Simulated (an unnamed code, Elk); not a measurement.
# CuAgI2 (model structure): convergence and level of theory in optics

How far do the settings move the optical read-outs of CuAgI2 (model structure)? The structure is a model built here, which may or may not match a known phase. It was built so: 1 of the 2 Cu atoms of the cell replaced by Ag in the P6_3mc structure of CuI. The cell is first relaxed with the unnamed code.

Calculated with Elk 11.2.3 (patched build); DFT, LDA, all-electron APW+lo, Dirac cores, scalar-relativistic bands, independent-particle optical response without local fields.

### Step 1. The starting structure

The structure is trigonal, space group P3m1 (No. 156). Conventional cell: a = 4.403 Å, b = 4.403 Å, c = 7.243 Å, α = 90.00°, β = 90.00°, γ = 120.00°. I has 3 Cu at 2.68 Å and 1 Ag at 2.79 Å nearest. I has 3 Ag at 2.68 Å and 1 Cu at 2.79 Å nearest. Nearest to Ag lie 4 I at 2.68 to 2.79 Å. Cu has 4 I at 2.68 to 2.79 Å nearest. 1 of the 2 Cu atoms of the cell replaced by Ag in the P6_3mc structure of CuI. Farther neighbours and most contacts between anions are not listed.

### Step 2. Relaxation

The structure was built or cut out here, so it is relaxed before any spectrum is computed.

This step: DFT, LDA, plane-wave PAW, default files, scalar-relativistic, relaxation (unnamed code).

input.yaml reads:

```yaml
crystal:
  lattice:
    - [4.40303875, 0.0, 0.0]
    - [-2.20151937, 3.81314341, 0.0]
    - [0.0, 0.0, 7.24304982]
  atoms:
    - { symbol: I, position: [0.66666667, 0.33333333, 0.885] }
    - { symbol: I, position: [0.33333333, 0.66666667, 0.385] }
    - { symbol: Ag, position: [0.66666667, 0.33333333, 0.5] }
    - { symbol: Cu, position: [0.33333333, 0.66666667, 0.0] }
kpoints:
  mp_grid: { grid: [6, 6, 3] }
scf:
  occupations: { method: fermi_dirac, width: 0.05 }
hamiltonian:
  xc: lda
output:
  forces: true
  stress: true
relax:
  f_tol: 0.02
  max_steps: 50
  cell: {}
```

Command:

```bash
$ dft run input.yaml --threads 2 --pin off --max-ram 5120MiB --backend cpu --events-out ev --progress --plain --runs-dir out
```

Numbers of over 12 decimals in the logs are rounded to 6 here.

Log:

```text
Engine: dft, aarch64-unknown-linux-gnu
Pseudopotentials: kind: paw
Pseudopotential: I, paw, valence charge 17, recommended cutoff 420 eV (normal), I.paw
Pseudopotential: Ag, paw, valence charge 19, recommended cutoff 420 eV (normal), Ag.paw
Pseudopotential: Cu, paw, valence charge 19, recommended cutoff 420 eV (normal), Cu.paw
Functional definition: SPW92
  exchange = slater_x
[...]
cell:  # Å, volume = 113.1285 Å³
    - [4.256622, -2.7907565694931147e-9, 0]
    - [-2.128311, 3.686343, 0]
    - [0, 0, 7.209599]
  atoms:
    - { symbol: I, position: [0.666667, 0.333333, 0.895111] }
    - { symbol: I, position: [0.333333, 0.666667, 0.353779] }
    - { symbol: Ag, position: [0.666667, 0.333333, 0.520327] }
    - { symbol: Cu, position: [0.333333, 0.666667, 0.000783044] }
[key lines of the parts left out:]
SCF converged after 8 iterations
Free energy (F): -28726.031048 eV
Fermi energy:    9.081287 eV
P = ⅓ Tr σ = 0.0280 GPa (0.280 kbar)
```

Wall time 22 s (2 threads of Arm Neoverse V2, shared host); peak memory 0.4 GiB; 44 s of CPU time.

The steps of the relaxation:

```csv
step,energy less that of the first step (eV),largest force component (eV/Å),pressure (GPa),volume (Å³)
1,0.0000,0.9629,-1.95,121.61
2,-0.1863,0.3639,-0.95,116.48
3,-0.2217,0.0567,0.17,113.10
4,-0.2280,0.0370,-0.19,113.65
5,-0.2286,0.0065,0.03,113.13
6*,-0.2265,0.0066,0.03,113.13
```

Relaxation steps marked * repeat the geometry before them on a plane-wave basis chosen anew for their cell, so energy and pressure can jump there.

Forces are held to the 6 operations that the run works with; a distortion that breaks them can't arise in this run.

```csv
"conventional cell, symmetrised",before,after,change
a (Å),4.403,4.257,-3.3 %
b (Å),4.403,4.257,-3.3 %
c (Å),7.243,7.210,-0.5 %
volume (Å³/atom),30.40,28.28,-7.0 %
```

The atoms that moved most (Å, as changes of fractional coordinates times the final cell):

```csv
atom,dx,dy,dz,length
I2,0.000,0.000,-0.225,0.225
Ag3,0.000,0.000,0.147,0.147
I1,0.000,0.000,0.073,0.073
Cu4,0.000,0.000,0.006,0.006
```

The relaxed structure:

```cif
data_structure
_symmetry_space_group_name_H-M 'P 1'
_symmetry_Int_Tables_number 1
_cell_length_a 4.2566
_cell_length_b 4.2566
_cell_length_c 7.2096
_cell_angle_alpha 90.000
_cell_angle_beta 90.000
_cell_angle_gamma 120.000
_cell_volume 113.13
loop_
_atom_site_label
_atom_site_type_symbol
_atom_site_fract_x
_atom_site_fract_y
_atom_site_fract_z
_atom_site_occupancy
I1 I 0.66667 0.33333 0.89511 1
I2 I 0.33333 0.66667 0.35378 1
Ag3 Ag 0.66667 0.33333 0.52033 1
Cu4 Cu 0.33333 0.66667 0.00078 1
```

The relaxation ends with a largest force component of 0.0066 eV/Å and a pressure of 0.03 GPa.

### Step 3. Ground state

First the ground state: is it a metal or has it a gap?

This step: DFT, LDA, all-electron APW+lo, Dirac cores, scalar-relativistic bands, ground state (Elk 11.2.3 (patched build)).

elk.in reads:

```
tasks
  0
  120

xctype
  3

nempty
  10

lorbcnd
  .true.

rgkmax
  7.0

swidth
  0.0018375

maxscl
  100

epsengy
  1e-05

sppath
  './'

avec
  8.0438499773 -0.0000000053 0.0000000000
  -4.0219249840 6.9661784273 0.0000000000
  0.0000000000 0.0000000000 13.6241672811

atoms
  3
  'I.in'
  2
  0.6666666667 0.3333333333 0.8951112597   0.000 0.000 0.000
  0.3333333333 0.6666666667 0.3537790418   0.000 0.000 0.000
  'Ag.in'
  1
  0.6666666667 0.3333333333 0.5203266549   0.000 0.000 0.000
  'Cu.in'
  1
  0.3333333333 0.6666666667 0.0007830436   0.000 0.000 0.000

ngridk
  6 6 3

vkloff
  0.5000 0.5000 0.5000
```

Command:

```bash
$ OMP_NUM_THREADS=2 elk
```

Log:

```text
┌─────────────────────────┐
│ Elk code version 11.2.3 │
└─────────────────────────┘

All units are atomic (Hartree, Bohr, etc.)

┌─────────────────────────────────────────────────┐
│ Ground-state run starting from atomic densities │
└─────────────────────────────────────────────────┘

Lattice vectors :
   8.043849977     -0.5300000000E-08   0.000000000
  -4.021924984       6.966178427       0.000000000
   0.000000000       0.000000000       13.62416728

Reciprocal lattice vectors :
  0.7811166702      0.4509779191      -0.000000000
[...]
species : 2 (Ag)
   atom 1                    :    45.98511418     ( -0.5331219786E-05)
  species : 3 (Cu)
   atom 1                    :    27.98247767     (  0.3215481499E-03)
 total in muffin-tins        :    175.1086610
 total calculated charge     :    181.9979876
 total charge                :    182.0000000
 error                       :   0.2012401448E-02

┌──────────────────────────────┐
│ Self-consistent loop stopped │
└──────────────────────────────┘

Warning : core states of species 1 leak from the muffin-tin :   0.4479824188E-03

Warning : core states of species 3 leak from the muffin-tin :   0.3215481499E-03

Wrote STATE.OUT
[key lines of the parts left out:]
total energy                :     -21191.498691513
```

This step gave:

| Property | Result |
| --- | --- |
| total energy | -21191 Ha |
| Fermi energy | 4.820 eV |
| DOS at the Fermi level | 2.85e-8 states/eV/cell |
| gap on the k-mesh | 1.841 eV |
| direct gap on the mesh | 1.841 eV |

There is a gap, 1.84 eV on this mesh (points off the mesh can give less), so no carriers' term is needed.

### Step 4. Independent particles

With the density converged, the vertical transitions are summed over the zone.

This step: DFT, LDA, all-electron APW+lo, Dirac cores, scalar-relativistic bands, independent-particle optical response without local fields (Elk 11.2.3 (patched build)).

Edit elk.in of step 3 so:

```diff
@@ -1,4 +1,7 @@
 tasks
-  0
-  120
+  121
+
+optcomp
+  1 1
+  3 3
 
@@ -17,9 +20,7 @@
 swidth
-  0.0018375
+  0.0055124
 
-maxscl
-  100
-
-epsengy
-  1e-05
+wplot
+  400 100 0
+  0.0 0.55124
```

Command:

```bash
$ OMP_NUM_THREADS=2 elk
```

Log:

```text
┌─────────────────────────────────┐
│ Elk code version 11.2.3 started │
└─────────────────────────────────┘

┌────────────────────┐
│ Current task : 121 │
└────────────────────┘
Info(checkmt): changed muffin-tin radius of species 1 (I) from   2.6000 to   2.4657
Info(checkmt): changed muffin-tin radius of species 2 (Ag) from   2.6000 to   2.5904
Info(checkmt): changed muffin-tin radius of species 3 (Cu) from   2.4000 to   2.2845

Info(findsymcrys): atomic basis shift (lattice) :
  0.3333333333      0.6666666667      0.4796733451
See GEOMETRY.OUT for new atomic positions

Info(dielectric):
 dielectric tensor written to EPSILON_ij.OUT
 optical conductivity written to SIGMA_ij.OUT
 for components
  i = 1, j = 1
  i = 3, j = 3

┌──────────────────┐
│ Elk code stopped │
└──────────────────┘
```

Numbers from this step:

| Item | Value |
| --- | --- |
| electronic dielectric constant ε∞, mean over x, y and z (by symmetry where fewer were run) | 6.481 |

Sum at mesh points, not converged in k; values under the direct gap are tails of Lorentzian lines. The Im ε by photon energy; read off at these points:

```csv
photon energy (eV),E ∥ x,E ∥ z
0.00,0,0
0.50,0.0445,0.0467
1.00,0.113,0.112
1.50,0.340,0.272
2.00,1.64,1.62
2.50,1.29,2.51
3.00,2.32,4.60
3.50,3.72,4.04
3.86,5.29,5.27
4.00,5.12,5.60
4.50,4.73,7.02
5.00,6.65,7.05
5.29,8.20,8.68
5.50,8.13,9.27
6.00,7.77,7.87
6.41,7.89,7.04
6.50,7.83,6.97
7.00,7.01,5.84
7.50,7.00,6.94
8.00,4.63,5.27
8.50,3.87,4.30
9.00,3.54,3.20
9.50,2.72,3.14
10.00,2.59,2.63
10.50,2.13,2.04
11.00,1.77,1.57
11.50,1.53,1.27
12.00,1.31,1.05
12.50,1.17,1.13
13.00,1.09,1.11
13.50,0.965,0.929
14.00,0.861,0.907
14.50,0.797,0.832
```

The Im ε (E ∥ x) has its highest peak at 5.29 eV. 

### Step 5. RPA with local fields

Local fields let the induced charge screen the field inside the cell, which as a rule lowers ε, most along directions where the density is uneven.

This step: DFT, LDA, all-electron APW+lo, Dirac cores, scalar-relativistic bands, RPA, optical limit (Elk 11.2.3 (patched build)).

Edit elk.in of step 4 so:

```diff
@@ -1,3 +1,9 @@
 tasks
-  121
+  320
+
+fxctype
+  1
+
+gmaxrf
+  1.5
```

Command:

```bash
$ OMP_NUM_THREADS=2 elk
```

Log:

```text
┌─────────────────────────────────┐
│ Elk code version 11.2.3 started │
└─────────────────────────────────┘

┌────────────────────┐
│ Current task : 320 │
└────────────────────┘
Info(checkmt): changed muffin-tin radius of species 1 (I) from   2.6000 to   2.4657
Info(checkmt): changed muffin-tin radius of species 2 (Ag) from   2.6000 to   2.5904
Info(checkmt): changed muffin-tin radius of species 3 (Cu) from   2.4000 to   2.2845

Info(findsymcrys): atomic basis shift (lattice) :
  0.3333333333      0.6666666667      0.4796733451
See GEOMETRY.OUT for new atomic positions

Info(tddftlr):
 Dielectric tensor written to EPSILON_TDDFT_ij.OUT
 Inverse written to EPSINV_TDDFT_ij.OUT
 Macroscopic part written to EPSM_TDDFT_ij.OUT
 for components
  i = 1, j = 1
  i = 3, j = 3

 Faraday angle parameters Δδ and Δβ written to FARADAY.OUT
 MOKE Kerr angle written to KERR_TDDFT.OUT
 Magnetic linear dichroism (MLD) spectrum written to MLD.OUT

 Note that the q-vector is zero and therefore the head of the
 tensor is a 3 × 3 matrix and the wings are 3 × ngrf matrices

┌──────────────────┐
│ Elk code stopped │
└──────────────────┘
```

Numbers from this step:

- electronic dielectric constant ε∞, mean over x, y and z (by symmetry where fewer were run): 5.865

The runs together, line E ∥ x. Table of Im ε, E ∥ x by photon energy; read off at these points:

```csv
photon energy (eV),base run,RPA with local fields
0.00,0,-
0.50,0.0445,0.0431
1.00,0.113,0.111
1.50,0.340,0.348
2.00,1.64,1.76
2.50,1.29,1.34
3.00,2.32,2.39
3.50,3.72,3.66
3.86,5.29,5.05
4.00,5.12,4.82
4.50,4.73,4.13
5.00,6.65,5.37
5.25,8.19,6.47
5.29,8.20,6.45
5.50,8.13,6.26
6.00,7.77,5.70
6.41,7.89,6.05
6.50,7.83,6.01
7.00,7.01,5.38
7.50,7.00,5.56
8.00,4.63,3.93
8.50,3.87,3.25
9.00,3.54,3.21
9.50,2.72,2.57
10.00,2.59,2.50
10.50,2.13,2.13
11.00,1.77,1.80
11.50,1.53,1.57
12.00,1.31,1.34
12.50,1.17,1.22
13.00,1.09,1.09
13.50,0.965,0.999
14.00,0.861,0.859
14.50,0.797,0.799
```

ε∞ goes from 6.48 to 5.86.

### Step 6. Broadening, 0.05 eV

Only the lines' width or shape changes, not the transitions.

This step: DFT, LDA, all-electron APW+lo, Dirac cores, scalar-relativistic bands, independent-particle optical response without local fields (Elk 11.2.3 (patched build)).

Edit elk.in of step 5 so:

```diff
@@ -1,9 +1,3 @@
 tasks
-  320
-
-fxctype
-  1
-
-gmaxrf
-  1.5
+  121
 
@@ -26,3 +20,3 @@
 swidth
-  0.0055124
+  0.0018375
```

Command:

```bash
$ OMP_NUM_THREADS=2 elk
```

Log:

```text
┌─────────────────────────────────┐
│ Elk code version 11.2.3 started │
└─────────────────────────────────┘

┌────────────────────┐
│ Current task : 121 │
└────────────────────┘
Info(checkmt): changed muffin-tin radius of species 1 (I) from   2.6000 to   2.4657
Info(checkmt): changed muffin-tin radius of species 2 (Ag) from   2.6000 to   2.5904
Info(checkmt): changed muffin-tin radius of species 3 (Cu) from   2.4000 to   2.2845

Info(findsymcrys): atomic basis shift (lattice) :
  0.3333333333      0.6666666667      0.4796733451
See GEOMETRY.OUT for new atomic positions

Info(dielectric):
 dielectric tensor written to EPSILON_ij.OUT
 optical conductivity written to SIGMA_ij.OUT
 for components
  i = 1, j = 1
  i = 3, j = 3

┌──────────────────┐
│ Elk code stopped │
└──────────────────┘
```

This step gave:

| Property | Result |
| --- | --- |
| electronic dielectric constant ε∞, mean over x, y and z (by symmetry where fewer were run) | 6.487 |

The Im ε, E ∥ x has structure finer than the step of the table below, so its rows give means over 0.5 eV, whole bins alone (the curve runs from 0 to 15.0 eV). Peaks (eV: height): base run 5.29: 8.21; broadening, 0.05 eV 3.75: 6.37, 4.16: 6.81, 5.21: 9.72, 5.55: 9.62, 6.00: 8.64, 6.67: 8.68, 7.24: 8.32.

The runs together, line E ∥ x. Im ε, E ∥ x against photon energy; means over each step:

```csv
photon energy (eV),base run,"broadening, 0.05 eV"
0.5,0.0453,0.0152
1.0,0.117,0.0397
1.5,0.420,0.182
2.0,1.44,1.54
2.5,1.42,1.27
3.0,2.22,2.20
3.5,3.77,3.85
4.0,5.19,5.66
4.5,4.84,4.52
5.0,6.78,7.09
5.5,7.85,8.26
6.0,7.57,7.76
6.5,7.84,8.21
7.0,7.27,7.43
7.5,6.81,7.32
8.0,4.70,4.47
8.5,3.98,3.96
9.0,3.52,3.57
9.5,2.80,2.73
10.0,2.55,2.57
10.5,2.13,2.11
11.0,1.77,1.73
11.5,1.53,1.50
12.0,1.29,1.25
12.5,1.15,1.12
13.0,1.07,1.06
13.5,0.959,0.942
14.0,0.857,0.831
14.5,0.802,0.773
```

ε∞ hardly moves (6.481 to 6.487).

### Step 7. Scissors of 0.5 eV

A scissors shift moves all empty bands up rigidly, as a cheap stand-in for the quasiparticle correction.

Edit elk.in of step 6 so:

```diff
@@ -20,3 +20,3 @@
 swidth
-  0.0018375
+  0.0055124
 
@@ -25,2 +25,5 @@
   0.0 0.55124
+
+scissor
+  0.018375
```

Command:

```bash
$ OMP_NUM_THREADS=2 elk
```

Log:

```text
┌─────────────────────────────────┐
│ Elk code version 11.2.3 started │
└─────────────────────────────────┘

┌────────────────────┐
│ Current task : 121 │
└────────────────────┘
Info(checkmt): changed muffin-tin radius of species 1 (I) from   2.6000 to   2.4657
Info(checkmt): changed muffin-tin radius of species 2 (Ag) from   2.6000 to   2.5904
Info(checkmt): changed muffin-tin radius of species 3 (Cu) from   2.4000 to   2.2845

Info(findsymcrys): atomic basis shift (lattice) :
  0.3333333333      0.6666666667      0.4796733451
See GEOMETRY.OUT for new atomic positions

Info(dielectric):
 dielectric tensor written to EPSILON_ij.OUT
 optical conductivity written to SIGMA_ij.OUT
 for components
  i = 1, j = 1
  i = 3, j = 3

┌──────────────────┐
│ Elk code stopped │
└──────────────────┘
```

Read-outs, printed or worked out from the files:

```
electronic dielectric constant ε∞, mean over x, y and z (by symmetry where fewer were run) : 5.988
```

The runs together, line E ∥ x. Table of Im ε, E ∥ x by photon energy; read off at these points:

```csv
photon energy (eV),base run,scissors of 0.5 eV
0.00,0,0
0.50,0.0445,0.0283
1.00,0.113,0.0643
1.50,0.340,0.127
2.00,1.64,0.352
2.50,1.29,1.65
3.00,2.32,1.29
3.50,3.72,2.33
3.86,5.29,2.94
4.00,5.12,3.72
4.50,4.73,5.12
5.00,6.65,4.74
5.29,8.20,5.71
5.50,8.13,6.66
5.78,7.07,8.21
6.00,7.77,8.14
6.41,7.89,7.53
6.50,7.83,7.77
7.00,7.01,7.83
7.50,7.00,7.01
8.00,4.63,7.00
8.50,3.87,4.64
9.00,3.54,3.86
9.50,2.72,3.55
10.00,2.59,2.72
10.50,2.13,2.59
11.00,1.77,2.13
11.50,1.53,1.77
12.00,1.31,1.53
12.50,1.17,1.31
13.00,1.09,1.17
13.50,0.965,1.09
14.00,0.861,0.965
14.50,0.797,0.862
```

ε∞ goes from 6.48 to 5.99.

### Step 8. One more variant

In this try the input is made faulty on purpose, to show what that does.

Edit elk.in of step 7 so:

```diff
@@ -20,3 +20,3 @@
 swidth
-  0.0055124
+  0.0734986
 
@@ -25,5 +25,2 @@
   0.0 0.55124
-
-scissor
-  0.018375
```

Command:

```bash
$ OMP_NUM_THREADS=2 elk
```

Log:

```text
┌─────────────────────────────────┐
│ Elk code version 11.2.3 started │
└─────────────────────────────────┘

┌────────────────────┐
│ Current task : 121 │
└────────────────────┘
Info(checkmt): changed muffin-tin radius of species 1 (I) from   2.6000 to   2.4657
Info(checkmt): changed muffin-tin radius of species 2 (Ag) from   2.6000 to   2.5904
Info(checkmt): changed muffin-tin radius of species 3 (Cu) from   2.4000 to   2.2845

Info(findsymcrys): atomic basis shift (lattice) :
  0.3333333333      0.6666666667      0.4796733451
See GEOMETRY.OUT for new atomic positions

Info(dielectric):
 dielectric tensor written to EPSILON_ij.OUT
 optical conductivity written to SIGMA_ij.OUT
 for components
  i = 1, j = 1
  i = 3, j = 3

┌──────────────────┐
│ Elk code stopped │
└──────────────────┘
```

The run finished. A setting was moved off its sound value on purpose, so it serves as a test and not as the result.

The fault put into the input: a broadening of electronvolts.

The cure is to go back to the base run's input.

ε∞ goes from 6.48 to 5.67. The lines are 2 eV wide here and 0.15 eV there, which moves peaks by itself.

The runs together, line E ∥ x. The Im ε, E ∥ x by photon energy; read off at these points:

```csv
photon energy (eV),sound run,this run
0.00,0,0
0.50,0.0445,0.301
1.00,0.113,0.620
1.50,0.340,0.968
2.00,1.64,1.35
2.50,1.29,1.77
3.00,2.32,2.21
3.50,3.72,2.68
3.86,5.29,3.00
4.00,5.12,3.13
4.50,4.73,3.54
5.00,6.65,3.89
5.29,8.20,4.06
5.50,8.13,4.15
6.00,7.77,4.29
6.30,7.86,4.32
6.41,7.89,4.32
6.50,7.83,4.31
7.00,7.01,4.20
7.50,7.00,3.99
8.00,4.63,3.70
8.50,3.87,3.38
9.00,3.54,3.06
9.50,2.72,2.76
10.00,2.59,2.48
10.50,2.13,2.22
11.00,1.77,1.99
11.50,1.53,1.79
12.00,1.31,1.61
12.50,1.17,1.46
13.00,1.09,1.33
13.50,0.965,1.22
14.00,0.861,1.12
14.50,0.797,1.04
```

### Step 9. Result

Missteps, static runs and runs along another axis are left out of this table.

Results by setting:

```csv
no.,run,"electronic dielectric constant ε∞, mean over x, y and z (by symmetry where fewer were run)"
1,independent particles,6.481
2,RPA with local fields,5.865
3,"broadening, 0.05 eV",6.487
4,scissors of 0.5 eV,5.988
```

### Step 10. Summary of results

```yaml
electronic_dielectric_constant_eps_infinity_mean_over_x_y_and_z_by_symmetry_where_fewer_were_run_independent_particles: 6.48
```

What this shows: ε∞, missteps apart, moves most in “RPA with local fields” (-10 %) and “scissors of 0.5 eV” (-8 %). It changes by under 1 % in “broadening, 0.05 eV”. On the mesh the gap is 1.84 eV and the least direct gap 1.84 eV. Across the runs of step 9 the electronic dielectric constant ε∞, mean over x, y and z (by symmetry where fewer were run) runs from 5.86 (RPA with local fields) to 6.49 (broadening, 0.05 eV). In the base spectrum excitons and phonon-assisted transitions are missing, and so are local fields; LDA gaps are as a rule too small, which pulls the onset down and ε∞ up. Spin-orbit coupling is left out although heavy atoms are present. In the base run the sum runs over mesh points 0.29 Å⁻¹ apart with no interpolation, so peaks are partly noise of the mesh and static values carry its error. The mesh is shifted off Γ, so gaps read from it can miss the band edges.

[Machine, clock and banner lines and Python warnings are left out of the logs.]

[Logs are printed without paths, hosts, clocks, repeated set-up lines and the standing remarks that a program may print on its own settings, such as how far it seeks lower states.]

[Hosts, paths, dates, database ids (printed as entryN), source tags and the programs' standing remarks are cut or masked in the printed files.]
